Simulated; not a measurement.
# The (110) face of fcc Ir (12-atom slab): surface electronic structure, part 3 of 3

Aim: the bands that angle-resolved photoemission would see on the (110) face of fcc Ir (12-atom slab), and the vacuum level. Spin–orbit coupling is left out of the bands unless a step names it.

DFT, PBEsol, plane-wave PAW, default files, scalar-relativistic.

So far, work function, upper face (eV): step 2 (relaxation) 5.07.

## 3. Layer-resolved bands, DOS and potential (continued)

The planar mean, electrostatic potential oscillates, so the rows of the table below give means over windows of 1.31 Å about each position, cut where the curve ends. Its maxima inside the range that stand out by 2 % of the span (Å: eV): 8.6: -10.7, 9.9: -12.5, 11.2: -12.5, 12.6: -12.2, 13.9: -12.1, 15.3: -12.2, 16.7: -12.5, 18.0: -12.5, 19.3: -10.7. Its minima: 7.7: -15.7, 9.3: -14.9, 10.6: -15.2, 11.9: -15.2, 13.2: -15.1, 14.7: -15.1, 16.0: -15.2, 17.3: -15.2, 18.6: -14.9, 20.2: -15.7.

From the Fermi level. The planar mean, electrostatic potential by z; means over each step:

```
z (Å)  planar mean, electrostatic potential (eV)
 0.66                                       5.07
 1.97                                       5.07
 3.28                                       5.06
 4.58                                       4.77
 5.90                                      -3.41
 7.21                                      -15.3
 8.52                                      -12.7
 9.82                                      -13.7
11.13                                      -13.8
12.45                                      -13.6
13.76                                      -13.5
15.06                                      -13.6
16.38                                      -13.8
17.69                                      -13.8
19.00                                      -12.9
20.31                                      -15.1
21.62                                      -8.73
22.93                                       4.19
24.24                                       5.04
25.55                                       5.07
26.86                                       5.07
```

Shapes are the site's partial DOS without matrix elements, which overweights lines from ligand s bands. The intensity, Ir L-beta5 by emission energy less the core level's binding energy, zero at the Fermi level; read off at these points:

emission energy less the core level's binding energy (eV), intensity, Ir L-beta5 (% of the unpolarised maximum) and a bar from the least value:
```
   -12.50       14.2 
   -12.00       16.1 #
   -11.50       18.4 #
   -11.00       21.1 ##
   -10.50       24.5 ####
   -10.00       28.6 #####
    -9.50       33.5 #######
    -9.00       39.4 #########
    -8.50       46.3 ###########
    -8.00       53.9 ##############
    -7.50       61.9 #################
    -7.00       69.9 ###################
    -6.50       77.5 ######################
    -6.00       84.2 ########################
    -5.50       90.0 ###########################
    -5.00       94.6 ############################
    -4.50       97.9 #############################
    -4.00       99.7 ##############################
    -3.68      100.0 ##############################
    -3.50       99.8 ##############################
    -3.00       98.3 #############################
    -2.50       95.3 ############################
    -2.00       90.9 ###########################
    -1.50       85.1 #########################
    -1.00       78.2 ######################
    -0.50       70.3 ####################
     0.00       61.8 #################
     0.50       53.3 ##############
     1.00       45.4 ###########
```

Shapes are the site's partial DOS without matrix elements, which overweights lines from ligand s bands. Emission peaks, by row:

```
      line  energy (eV)  height (%)
Ir L-beta5         -3.7         100
```

Recipe: projected DOS times atomic cross section and asymmetry factor (linear light, 0° from the polarisation), occupied states only, Fermi edge at 20 K, a Lorentzian width of 0.1 eV growing by 0 eV per eV of binding energy, and a resolution of 0.6 eV. Each atom is damped by exp[−depth/(λ cos θ)], θ = 0° from the normal, λ from the universal curve. Curves are cut 10 eV under the photon energy, above any shell that the free atom's threshold puts out of reach, or at the lower edge of the window: 11.2 eV at 21.2 eV, 12.9 eV at 40.8 eV, 12.9 eV at 1486.7 eV and 12.9 eV at 5950 eV. A star in tables and legends marks shells that hold the states left over by the projection (2.2 % of the filled ones), a stand-in for orbitals that the files don't project on. Matrix elements of the solid and inelastic losses aren't modelled, nor non-dipole terms, which matter above 3 keV.

How the area divides among the shells (%):

```
shell  21.2 eV  40.8 eV  1486.7 eV  5950 eV
Ir 6s      0.3      0.0        2.0      5.1
Ir 5d     99.2     99.9       97.8     94.5
```

Cross sections used, in Mb an electron:

```
shell  21.2 eV  40.8 eV  1486.7 eV  5950 eV
Ir 6s    0.068    0.014     2.9e-4   2.7e-5
Ir 5d      4.0      3.0     0.0021   7.8e-5
```

Regions along c: top from 19.4 to 25.3 Å, middle from 12.1 to 15.8 Å.

States with weight above 0.08 nearest the zero at X of the zone, within the window kept, -8.0 to 0.6 eV (levels that the program groups as degenerate share a row):

```
E (eV)  weight, total  weight, top  weight, middle
 -2.02           2.00         0.35            0.54
 -1.65           2.00         0.51            0.18
 -1.55           2.00         0.20            0.53
 -0.96           2.00         0.38            0.47
 -0.45           2.00         0.46            0.47
 -0.07           2.00         0.11            0.77
  0.07           2.00         0.49            0.26
  0.23           2.00         0.20            0.49
  0.41           2.00         0.62            0.17
  0.51           2.00         0.37            0.28
```

States with weight above 0.08 nearest the zero at Y of the zone, within the window kept, -8.0 to 0.6 eV (levels that the program groups as degenerate share a row):

```
E (eV)  weight, total  weight, top  weight, middle
 -2.15           2.00         0.24            0.52
 -1.55           2.00         0.38            0.49
 -1.16           2.00         0.14            0.74
 -0.90           2.00         0.41            0.36
 -0.60           2.00         0.31            0.39
 -0.50           2.00         0.41            0.46
 -0.17           2.00         0.41            0.41
  0.03           2.00         0.46            0.34
  0.49           2.00         0.27            0.53
  0.59           2.00         0.53            0.49
```

States with weight above 0.08 nearest the zero at S of the zone, within the window kept, -8.0 to 0.6 eV (levels that the program groups as degenerate share a row):

```
E (eV)  weight, total  weight, top  weight, middle
 -3.59           2.00         0.42            0.47
 -3.49           2.00         0.25            0.25
 -2.83           2.00         0.44            0.40
 -2.76           2.00         0.40            0.50
 -2.05           2.00         0.34            0.68
 -1.82           2.00         0.30            0.57
 -1.67           2.00         0.32            0.47
 -1.43           2.00         0.50            0.08
 -0.14           2.00         0.55            0.26
  0.45           2.00         0.57            0.23
```

The largest force component on a free atom is 0.046 eV/Å, a little over the usual target of 0.03 eV/Å. At the Fermi level the DOS is 13.59 states/eV a cell, and on the broadened curves Ir 5d holds 92 % of the total there.

## 4. What came out

| Property | Result |
| --- | --- |
| work function | 5.07 eV |
| Ir 5d centre of the filled part above −10 eV, from the plotted curve, middle | -3.92 eV |
| Ir 5d centre of the filled part above −10 eV, from the plotted curve, layer 1 | -2.96 eV |
| Ir 5d centre of the filled part above −10 eV, from the plotted curve, layer 3 | -3.88 eV |

In words: The Fermi level of the (110) face of fcc Ir (12-atom slab) lies 5.07 eV below the vacuum. Only the strongest levels a point were stored, too few to count surface states. At 21.2 eV the valence spectrum has its highest listed peaks within 10.8 eV at 1.6 eV (Ir 5d), 3.6 eV (Ir 5d), 4.8 eV (Ir 5d) and 6.5 eV (Ir 5d). At 1486.7 eV the valence spectrum has its highest listed peaks within 12.5 eV at 1.6 eV (Ir 5d), 3.6 eV (Ir 5d) and 6.5 eV (Ir 5d). The shell named is the one with most of the intensity, cross sections included, not always the one with most states there. Spin–orbit coupling is left out, which matters for the heavy atoms here.

What the underlying runs cost (PBEsol, Ir, 12 atoms, cutoff 420 eV), all on 4 threads of Arm Neoverse V1, shared host:

| run | k-mesh | wall time |
| --- | --- | --- |
| relaxation of atoms | 8×12×1 | 93 s |
| SCF, states at listed k-points, fields at the nuclei and DOS | 10×14×1 | 63 s |

[Logs are printed without paths, hosts, clocks, repeated set-up lines and the standing remarks that a program may print on its own settings, such as how far it seeks lower states.]

[Hosts, paths, dates, database ids (printed as entryN), source tags and the programs' standing remarks are cut or masked in the printed files.]

[Maps of the electrostatic potential energy from the program leave out the sawtooth potential of an applied field or a dipole correction, so their vacuum need not be flat; work functions include it.]
